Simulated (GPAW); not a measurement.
# Core-hole calculation of the Mg K edge in MgSe (P6_3mc), part 2 of 3

Aim: the near-edge shape at the Mg K edge of MgSe (P6_3mc), and what the core hole does to it.

GPAW 26.7.0; X-ray absorption from dipole matrix elements to empty bands, plane-wave PAW LDA.

So far. Step 2 (The field without a hole): The mesh shows a gap of 2.41 eV, so the hole is first treated in a charged cell, without the excited electron. Step 3 (Spectrum without a core hole, Mg atom 3): Main maxima below 24 eV (height): 2.1 eV (0.72), 4.8 eV (1.66), 7.2 eV (1.34), 11.0 eV (1.27), 13.6 eV (1.10) and 17.1 eV (1.03). A K edge sees empty p states on the absorber.

## (5) Spectrum with FCH, Mg atom 3

The holes are 7.3 Å apart. In GPAW the data set carries the hole's charge, so charge=0 means a charged cell and charge=-1 a neutral one. The excited electron is left out and a uniform background balances the charge. After the field has converged, empty bands are computed with the density fixed and the dipole matrix elements are summed.

xas.py

```python
import numpy as np
from ase import Atoms
from ase.parallel import parprint, paropen
from gpaw import GPAW, PW, FermiDirac, Mixer, MixerDif, setup_paths
from gpaw.test import gen
setup_paths.insert(0, '.')
gen('Mg', name='fch1s', xcname='LDA', corehole=(1, 0, 1), write_xml=True)
from gpaw.mpi import world
world.barrier()

atoms = Atoms('Se6Mg6',
    cell=[[6.33220082, 3.65589785, 0],
     [6.33220082, -3.65589785, 0],
     [-4.22146721, 0, -6.81671783]],
    scaled_positions=[[0.20777075, 0.54110408, 0.62331224],
     [0.54110408, 0.87443741, 0.62331224],
     [0.87443741, 0.20777075, 0.62331224],
     [0.04110408, 0.70777075, 0.12331224],
     [0.37443741, 0.04110408, 0.12331224],
     [0.70777075, 0.37443741, 0.12331224],
     [0.00056259, 0.33389592, 0.00168776],
     [0.33389592, 0.66722925, 0.00168776],
     [0.66722925, 0.00056259, 0.00168776],
     [0.16722925, 0.83389592, 0.50168776],
     [0.50056259, 0.16722925, 0.50168776],
     [0.83389592, 0.50056259, 0.50168776]],
    pbc=True)
atoms.calc = calc = GPAW(legacy_gpaw=True, mode=PW(430), xc='LDA', setups={6: 'fch1s'},
    kpts={'size': (3, 3, 3), 'gamma': True}, occupations=FermiDirac(0.02),
    charge=0, mixer=Mixer(0.1, 5, 50), maxiter=150,
    convergence={'density': 0.0001}, txt='scf.txt')
energy = atoms.get_potential_energy() + calc.get_reference_energy()
ef = calc.get_fermi_level()
out = dict(energy=energy, fermi=ef, forces=atoms.get_forces().tolist())
parprint(f'all-electron energy {energy:.4f} eV, Fermi level {ef:.4f} eV')
ev = np.array([[calc.get_eigenvalues(k, s) for k in range(len(calc.get_ibz_k_points()))] for s in range(calc.get_number_of_spins())])
out['homo'], out['lumo'], out['counts'] = ev[ev < ef].max(), ev[ev > ef].min(), sorted(set((ev < ef).sum((0, 2)).tolist()))
out['filled'] = (ev[:, 0] < ef).sum(1).tolist()

from ase.units import Ha
from gpaw.xas import dipole_matrix_elements
nb = int(calc.get_number_of_electrons() / 2) + 190
top, nb = nb, nb + 8 + nb // 12
nscf = calc.fixed_density(kpts={'size': (4, 4, 4), 'gamma': True}, nbands=nb,
    convergence={'bands': top, 'eigenstates': 1e-5}, maxiter=60, txt='nscf.txt')
cell = atoms.cell.array
ops = [cell.T @ U.T @ np.linalg.inv(cell.T) for U in nscf.wfs.kd.symmetry.op_scc]
filled = [48]  # bands filled in the ground state, by spin
E = np.arange(-6, 34, 0.1)
fwhm = np.interp(E, [4, 25], [0.9, 3.5])
Y, X, zero, highest = 0, 0, 1e9, 1e9
for spin in range(nscf.get_number_of_spins()):
    wfs = nscf.wfs
    A = dipole_matrix_elements(wfs.setups[6])
    eps = np.zeros((wfs.kd.nibzkpts, nb))
    d = np.zeros((3, A.shape[1], wfs.kd.nibzkpts, nb), complex)
    for kpt in wfs.kpt_u:
        if kpt.s == spin and 6 in kpt.P_ani:
            eps[kpt.k] = kpt.eps_n * Ha
            d[:, :, kpt.k] = (kpt.weight * wfs.nspins / 2) ** 0.5 * np.inner(A, kpt.P_ani[6])
    world.sum(eps)
    world.sum(d)
    T = np.einsum('amkn,bmkn->abkn', d, d.conj()).real
    T = sum(np.einsum('ai,ijkn,bj->abkn', R, T, R) for R in ops) / len(ops)
    empty = np.ones_like(eps, bool) & (np.arange(nb) >= filled[spin])
    zero, highest = min(zero, eps[empty].min()), min(highest, eps[:, top - 1].min())
    lines = [(eps, T, empty)] if spin == 0 else lines + [(eps, T, empty)]
for eps, T, empty in lines:
    f = np.einsum('aakn->akn', T).reshape(3, -1)
    x = eps.ravel() - zero
    w = np.interp(x, E, fwhm) / 2.35482
    g = np.exp(-0.5 * ((E[:, None] - x) / w) ** 2) / (w * (2 * np.pi) ** 0.5)
    Y = Y + (f * empty.ravel()) @ g.T
    X = X + (f * ~empty.ravel()) @ g.T
out.update(E=E.round(2).tolist(), xas=Y.tolist(), xes=X.tolist(), zero=zero, valid=highest - zero, nk=len(eps), nb=nb)
for i in range(0, len(E), 10):
    parprint(f'{E[i]:7.2f}', *(f'{v:10.3e}' for v in Y[:, i]))
import json
with paropen('out.json', 'w') as f:
    json.dump(out, f)
```

Launch:

```sh
$ OMP_NUM_THREADS=1 mpirun -n 4 gpaw python xas.py
```

Numbers of over 12 decimals in the logs are rounded to 6 here.

The program printed:

```text
Input parameters:
  convergence: {density: 0.0001}
  kpts: {gamma: True,
         size: (3, 3, 3)}
  maxiter: 150
  mixer: {backend: pulay,
          beta: 0.1,
          method: separate,
          nmaxold: 5,
          weight: 50}
  mode: {ecut: 430.0,
         name: pw}
  occupations: {fixmagmom: False,
                name: fermi-dirac,
                width: 0.02}
  setups: {6: fch1s}

Initialize ...

[... PAW data sets ...]

Reference energy: -427350.627987  # eV

Spin-paired calculation

[... convergence settings ...]
Symmetries present (total): 1
  [... symmetry matrices ...]

27 k-points: 3 x 3 x 3 Monkhorst-Pack grid
14 k-points in the irreducible part of the Brillouin zone
       k-points in crystal coordinates                weights
   0:     0.00000000    0.00000000    0.00000000          1/27
   1:     0.00000000    0.00000000    0.33333333          2/27
   2:     0.00000000    0.33333333   -0.33333333          2/27
   3:     0.00000000    0.33333333    0.00000000          2/27
   4:     0.00000000    0.33333333    0.33333333          2/27
   5:     0.33333333   -0.33333333   -0.33333333          2/27
   6:     0.33333333   -0.33333333    0.00000000          2/27
   7:     0.33333333   -0.33333333    0.33333333          2/27
   8:     0.33333333    0.00000000   -0.33333333          2/27
   9:     0.33333333    0.00000000    0.00000000          2/27
          ...
  13:     0.33333333    0.33333333    0.33333333          2/27

Wave functions: Plane wave expansion
  Cutoff energy: 430.000 eV
  Number of coefficients (min, max): 6374, 6449
  Pulay-stress correction: 0.000000 eV/Ang^3 (de/decut=0.000000)
  Using FFTW library
  Wavefunction extrapolation:
    Improved wavefunction reuse through dual PAW basis

Occupation numbers: Fermi-Dirac:
  width: 0.0200  # eV

Eigensolver
   Davidson(niter=2)

Densities:
  Coarse grid: 35*35*40 grid
  Fine grid: 70*70*80 grid
  Total Charge: 1.000000

Density mixing:
  Method: separate
  Backend: pulay
  Linear mixing parameter: 0.1
  old densities: 5
  Width of damping distribution: 1.1
  Damping of long wavelength oscillations: 50

[... Hamiltonian set-up ...]
Number of atoms: 12
Number of atomic orbitals: 72
Number of bands in calculation: 62
Number of valence electrons: 96
Bands to converge: occupied

... initialized

Initializing position-dependent things.

Density initialized from atomic densities
Creating initial wave functions:
  62 bands from LCAO basis set

               Mg
         Se        Se
        Mg        Mg
            Se
         Mg        Mg
               Se
            Mg
        Se        Se

Atomic positions and initial magnetic moments

Positions:
   0 Se     2.110734   -1.218633   -4.248944    ( 0.0000,  0.0000,  0.0000)
   1 Se     6.332201   -1.218633   -4.248944    ( 0.0000,  0.0000,  0.0000)
   2 Se     4.221467    2.437265   -4.248944    ( 0.0000,  0.0000,  0.0000)
   3 Se     4.221467   -2.437265   -0.840585    ( 0.0000,  0.0000,  0.0000)
   4 Se     2.110734    1.218633   -0.840585    ( 0.0000,  0.0000,  0.0000)
   5 Se     6.332201    1.218633   -0.840585    ( 0.0000,  0.0000,  0.0000)
   6 Mg     2.110734   -1.218633   -0.011505    ( 0.0000,  0.0000,  0.0000)
   7 Mg     6.332201   -1.218633   -0.011505    ( 0.0000,  0.0000,  0.0000)
   8 Mg     4.221467    2.437265   -0.011505    ( 0.0000,  0.0000,  0.0000)
   9 Mg     4.221467   -2.437265   -3.419864    ( 0.0000,  0.0000,  0.0000)
  10 Mg     2.110734    1.218633   -3.419864    ( 0.0000,  0.0000,  0.0000)
  11 Mg     6.332201    1.218633   -3.419864    ( 0.0000,  0.0000,  0.0000)

Unit cell:
           periodic     x           y           z      points  spacing
  1. axis:    yes    6.332201    3.655898    0.000000    35     0.1728
  2. axis:    yes    6.332201   -3.655898    0.000000    35     0.1728
  3. axis:    yes   -4.221467    0.000000   -6.816718    40     0.1704

  Lengths:   7.311796   7.311796   8.018006
  Angles:  117.126781 117.126781  60.000000

Effective grid spacing dv^(1/3) = 0.1861

iter:   1   -64.585471
iter:   2   -63.536045   -1.01  -1.13
iter:   3   -62.156429   -0.92  -1.20
iter:   4   -62.071678   -1.90  -1.50
iter:   5   -62.057496   -2.24  -1.63
iter:   6   -62.051882c  -2.40  -1.93
iter:   7   -62.028717c  -3.50  -2.26
iter:   8   -62.029009c  -4.30  -2.95
iter:   9   -62.028025c  -4.53  -2.91
iter:  10   -62.028007c  -5.37  -3.47
iter:  11   -62.027990c  -5.74  -3.54
iter:  12   -62.027987c  -6.09  -3.80
iter:  13   -62.027987c  -6.77  -3.95
iter:  14   -62.027985c  -6.63  -4.02c
iter:  15   -62.027985c  -7.41c -4.65c

Converged after 15 iterations.

Dipole moment: (-7.265742, 0.099418, 12.927777) |e|*Ang

Energy contributions relative to reference atoms: (reference = -427350.627987)

Kinetic:        +26.648233
Potential:      -37.051866
External:        +0.000000
XC:             -50.933972
Entropy (-ST):   -0.000000
Local:           -0.690380
SIC:             +0.000000
--------------------------
Free energy:    -62.027985
Extrapolated:   -62.027985

Showing only first 2 kpts
 Kpt  Band  Eigenvalues  Occupancy
  0    46      1.93602    2.00000
  0    47      1.93602    2.00000
  0    48      3.79354    0.00000
  0    49      5.36724    0.00000

  1    46      1.87216    2.00000
  1    47      1.87746    2.00000
  1    48      4.68740    0.00000
[...]
Fermi level: 2.39224

Gap: 1.858 eV
Transition (v -> c):
  (s=0, k=0, n=47, [0.00, 0.00, 0.00]) -> (s=0, k=0, n=48, [0.00, 0.00, 0.00])
No difference between direct/indirect transitions

Forces in eV/Ang:
  0 Se   -0.00000   -0.00000   -0.00099
  1 Se    0.00000    0.00000    0.07922
  2 Se   -0.00000    0.00000   -1.01635
  3 Se   -0.91968    0.47894    0.29346
  4 Se    0.04506   -1.03593    0.29346
  5 Se    0.87461    0.55699    0.29346
  6 Mg   -0.00000    0.00000    0.11481
  7 Mg    0.00000   -0.00000    0.43001
  8 Mg   -0.00000    0.00000    0.47416
  9 Mg   -0.05760    0.31441   -0.32042
 10 Mg   -0.24349   -0.20708   -0.32042
 11 Mg    0.30108   -0.10733   -0.32042
Scalar-relativistic atomic LDA calculation for Mg (Magnesium, Z=12)
Core hole in 1s state (1s occupation: 1.0)
450 radial gridpoints.
|------------------------------------------------|
|------------------------------------------------|
[... the atom generator's iteration count ...]

Energy contributions:
-------------------------
Kinetic:     +150.936470
XC:           -12.517816
Potential:   -289.511143
-------------------------
Total:       -151.092490

state      eigenvalue         ekin         rmax
-----------------------------------------------
1s^1.0 :   -50.674449    69.724812        0.084
2s^2.0 :    -4.035788    10.031038        0.518
2p^6.0 :    -2.903993     9.772171        0.430
3s^2.0 :    -0.536168     1.258278        2.050
3p^0.0 :    -0.343172     0.932201        2.381
-----------------------------------------------
(units: Bohr and Hartree)

Generating PAW setup
Kinetic energy of the core from tauc = 69.854286
Cutoffs:
rc(s)=2.060
rc(p)=2.050
rc(d)=1.960
rc(vbar)=2.000
rc(comp)=1.950
rc(nct)=2.060

Kinetic energy of the core states: 69.724812
Charge: 1.0
Core electrons: 1.0
Valence electrons: 10.0
Pseudo-core charge: 0.000000
Shape function alpha=2.630
Pseudo-electron charge 2.585279
state    eigenvalue         norm
--------------------------------
2s(2) :    -4.035788     0.092931
3s(2) :    -0.536168     1.052414
2p(6) :    -2.903993     0.049098
3p(0) :    -0.343172     1.000690
*d    :     0.000000
--------------------------------

Diagonalizing with gridspacing h=0.050

state   all-electron     PAW
-------------------------------
2s:      -4.035788    -4.036322
2p:      -2.903993    -2.904657
*d:                   -0.118527
*f:                   -0.020612
-------------------------------
all-electron energy -427412.6560 eV, Fermi level 2.3922 eV
[...]
31.00  6.143e-06  6.143e-06  5.676e-06
  32.00  5.970e-06  5.970e-06  6.321e-06
  33.00  5.771e-06  5.771e-06  7.023e-06
```

The job ended after 8 min (4 MPI ranks of Arm Neoverse V2, shared host; peak memory 0.72 GiB).

The Mg K spectrum, Mg atom 3, full core hole (charged cell) (energy from the lowest empty level; intensity scaled to a mean of 1 over the first 20 eV; polarised curves are means over the symmetry-equivalent atoms):

```csv
E (eV),isotropic,ε ⊥ c,ε ∥ c
-2.0,0.00,0.00,0.00
-1.0,0.00,0.00,0.00
0.0,0.00,0.00,0.00
1.0,0.18,0.18,0.17
2.0,2.13,2.13,2.12
3.0,1.79,1.67,2.04
4.0,1.88,1.94,1.76
5.0,1.70,1.92,1.24
6.0,1.05,0.94,1.27
7.0,1.01,0.96,1.11
8.0,0.93,0.91,0.99
9.0,0.84,0.79,0.92
10.0,0.91,0.93,0.86
11.0,1.02,1.11,0.85
12.0,0.89,0.90,0.87
13.0,0.74,0.72,0.78
14.0,0.73,0.68,0.81
15.0,0.79,0.74,0.89
16.0,0.82,0.81,0.84
17.0,0.78,0.82,0.71
18.0,0.74,0.78,0.64
19.0,0.70,0.73,0.63
20.0,0.68,0.69,0.65
21.0,0.67,0.66,0.69
22.0,0.65,0.62,0.70
23.0,0.61,0.57,0.68
24.0,0.58,0.55,0.64
25.0,0.56,0.55,0.60
26.0,0.58,0.58,0.57
27.0,0.60,0.62,0.56
28.0,0.63,0.65,0.58
29.0,0.63,0.66,0.58
30.0,0.63,0.65,0.57
31.0,0.63,0.65,0.60
32.0,0.64,0.63,0.66
```

Main maxima below 24 eV (height): 2.3 eV (2.48), 4.5 eV (2.01), 11.0 eV (1.02) and 15.8 eV (0.82). 

The hole costs E(hole) − E(ground) = 1304.73 eV, and the lowest empty level of the hole cell on the spectrum's mesh lies at 3.79 eV, which puts the zero at 1308.52 eV. One term is added: -12.89 eV, since the hole is spin-paired here and a spin-polarised one costs that much less in the free atom (computed apart). The photon energy is then 1295.63 eV. The tabulated edge of the element is 1303 eV. The functional and the charged cell's background leave an error in such absolute values: in the free atom LDA prices this hole 6.5 eV below PBE (computed apart), and PBE is itself good to a few eV.

## (6) Excitation energy, Mg atom 3

With the excited electron kept in the cell the system stays neutral, and the energy difference is an excitation energy by itself. In a small cell that electron takes up a good share of the lowest empty band, or all of one, which shifts the value from the true onset.

Changed against the first core-hole run: core hole to XCH, with the smearing that suits a partly filled band.

scf.py

```python
import numpy as np
from ase import Atoms
from ase.parallel import parprint, paropen
from gpaw import GPAW, PW, FermiDirac, Mixer, MixerDif, setup_paths
from gpaw.test import gen
setup_paths.insert(0, '.')
gen('Mg', name='fch1s', xcname='LDA', corehole=(1, 0, 1), write_xml=True)
from gpaw.mpi import world
world.barrier()

atoms = Atoms('Se6Mg6',
    cell=[[6.33220082, 3.65589785, 0],
     [6.33220082, -3.65589785, 0],
     [-4.22146721, 0, -6.81671783]],
    scaled_positions=[[0.20777075, 0.54110408, 0.62331224],
     [0.54110408, 0.87443741, 0.62331224],
     [0.87443741, 0.20777075, 0.62331224],
     [0.04110408, 0.70777075, 0.12331224],
     [0.37443741, 0.04110408, 0.12331224],
     [0.70777075, 0.37443741, 0.12331224],
     [0.00056259, 0.33389592, 0.00168776],
     [0.33389592, 0.66722925, 0.00168776],
     [0.66722925, 0.00056259, 0.00168776],
     [0.16722925, 0.83389592, 0.50168776],
     [0.50056259, 0.16722925, 0.50168776],
     [0.83389592, 0.50056259, 0.50168776]],
    pbc=True)
atoms.calc = calc = GPAW(legacy_gpaw=True, mode=PW(430), xc='LDA', setups={6: 'fch1s'},
    kpts={'size': (3, 3, 3), 'gamma': True}, occupations=FermiDirac(0.04),
    charge=-1, mixer=Mixer(0.1, 5, 50), maxiter=150,
    convergence={'density': 0.0001}, txt='scf.txt')
energy = atoms.get_potential_energy() + calc.get_reference_energy()
ef = calc.get_fermi_level()
out = dict(energy=energy, fermi=ef, forces=atoms.get_forces().tolist())
parprint(f'all-electron energy {energy:.4f} eV, Fermi level {ef:.4f} eV')
ev = np.array([[calc.get_eigenvalues(k, s) for k in range(len(calc.get_ibz_k_points()))] for s in range(calc.get_number_of_spins())])
out['homo'], out['lumo'], out['counts'] = ev[ev < ef].max(), ev[ev > ef].min(), sorted(set((ev < ef).sum((0, 2)).tolist()))
out['filled'] = (ev[:, 0] < ef).sum(1).tolist()
import json
with paropen('out.json', 'w') as f:
    json.dump(out, f)
```

Launch:

```sh
$ OMP_NUM_THREADS=1 mpirun -n 4 gpaw python scf.py
```

The program printed:

```text
Input parameters:
  charge: -1
  convergence: {density: 0.0001}
  kpts: {gamma: True,
         size: (3, 3, 3)}
  maxiter: 150
  mixer: {backend: pulay,
          beta: 0.1,
          method: separate,
          nmaxold: 5,
          weight: 50}
  mode: {ecut: 430.0,
         name: pw}
  occupations: {fixmagmom: False,
                name: fermi-dirac,
                width: 0.04}
  setups: {6: fch1s}

Initialize ...

[...]
2s(2) :    -4.035788     0.092931
3s(2) :    -0.536168     1.052414
2p(6) :    -2.903993     0.049098
3p(0) :    -0.343172     1.000690
*d    :     0.000000
--------------------------------

Diagonalizing with gridspacing h=0.050

state   all-electron     PAW
-------------------------------
2s:      -4.035788    -4.036322
2p:      -2.903993    -2.904657
*d:                   -0.118527
*f:                   -0.020612
-------------------------------
all-electron energy -427407.8394 eV, Fermi level 5.0892 eV
[key lines of the parts left out:]
Converged after 15 iterations.
Dipole moment: (-7.441874, 0.005812, 12.571959) |e|*Ang
Free energy:    -57.219852
Fermi level: 5.08920
```

Elapsed: 41 s, on 4 MPI ranks; peak memory 0.3 GiB; 2.7 min of CPU time.

The total-energy difference is 1309.55 eV. With the free-atom term of -12.89 eV for this edge, the photon energy is 1296.66 eV.

## (7) Spectrum with HCH, Mg atom 3

The holes are 7.3 Å apart. The data set carries half a charge, which charge=0 leaves uncompensated but for the background. Half a hole is Slater's transition state, a compromise that weakens the attraction. After the field has converged, empty bands are computed with the density fixed and the dipole matrix elements are summed.

Changed against the first core-hole run: core hole from full to half.

xas.py, as its differences from that of step 5:

```diff
@@ -6,3 +6,3 @@
 setup_paths.insert(0, '.')
-gen('Mg', name='fch1s', xcname='LDA', corehole=(1, 0, 1), write_xml=True)
+gen('Mg', name='hch1s', xcname='LDA', corehole=(1, 0, 0.5), write_xml=True)
 from gpaw.mpi import world
@@ -27,3 +27,3 @@
     pbc=True)
-atoms.calc = calc = GPAW(legacy_gpaw=True, mode=PW(430), xc='LDA', setups={6: 'fch1s'},
+atoms.calc = calc = GPAW(legacy_gpaw=True, mode=PW(430), xc='LDA', setups={6: 'hch1s'},
     kpts={'size': (3, 3, 3), 'gamma': True}, occupations=FermiDirac(0.02),
```

Launch:

```sh
$ OMP_NUM_THREADS=1 mpirun -n 4 gpaw python xas.py
```

The program printed:

```text
Input parameters:
  convergence: {density: 0.0001}
  kpts: {gamma: True,
         size: (3, 3, 3)}
  maxiter: 150
  mixer: {backend: pulay,
          beta: 0.1,
          method: separate,
          nmaxold: 5,
          weight: 50}
  mode: {ecut: 430.0,
         name: pw}
  occupations: {fixmagmom: False,
                name: fermi-dirac,
                width: 0.02}
  setups: {6: hch1s}

Initialize ...

[...]
*d    :     0.000000
--------------------------------

Diagonalizing with gridspacing h=0.050

state   all-electron     PAW
-------------------------------
2s:      -3.447792    -3.448351
2p:      -2.275196    -2.275972
*d:                   -0.027178
*f:                    0.026802
-------------------------------
all-electron energy -428079.7426 eV, Fermi level 2.4983 eV
[...]
32.00  6.462e-06  6.462e-06  6.495e-06
  33.00  6.292e-06  6.292e-06  7.358e-06
[key lines of the parts left out:]
Converged after 15 iterations.
Dipole moment: (-7.443494, 0.049592, 12.632473) |e|*Ang
Free energy:    -55.494802
Fermi level: 2.49826
```

Elapsed: 8 min, on 4 MPI ranks; peak memory 0.72 GiB; 32 min of CPU time.

```csv
E (eV),first run,this run
-2.0,0.00,0.00
-1.0,0.00,0.00
0.0,0.00,0.00
1.0,0.18,0.15
2.0,2.13,1.20
3.0,1.79,1.08
4.0,1.88,1.65
5.0,1.70,1.78
6.0,1.05,1.23
7.0,1.01,1.18
8.0,0.93,1.06
9.0,0.84,0.92
10.0,0.91,0.97
11.0,1.02,1.17
12.0,0.89,1.06
13.0,0.74,0.87
14.0,0.73,0.84
15.0,0.79,0.89
16.0,0.82,0.93
17.0,0.78,0.89
18.0,0.74,0.85
19.0,0.70,0.80
20.0,0.68,0.77
21.0,0.67,0.76
22.0,0.65,0.74
23.0,0.61,0.69
24.0,0.58,0.65
25.0,0.56,0.62
26.0,0.58,0.62
27.0,0.60,0.65
28.0,0.63,0.67
29.0,0.63,0.68
30.0,0.63,0.67
31.0,0.63,0.67
32.0,0.64,0.69
```

Against the first run the r.m.s. difference is 26 %. Another feature, at 4.6 eV (2.02), becomes the highest below 16 eV; the one at 2.3 eV (2.48) is now at 2.2 eV (1.28).

(Part 2 of 3 ends here.)

[Banner, clock and machine lines of the logs are left out without a mark of their own.]

[Logs are printed without paths, hosts, clocks, repeated set-up lines and the standing remarks that a program may print on its own settings, such as how far it seeks lower states.]

[Hosts, paths, dates, database ids (printed as entryN), source tags and the programs' standing remarks are cut or masked in the printed files.]

[Lists of maxima count a maximum above −3 eV only where it reaches 4 % of the highest in the window and stands out from its surroundings by 2 % of it (1.5 % where it reaches 55 %); shoulders and weaker maxima are passed over, and of the rest the first, up to two pre-edge ones and the few strongest are named.]
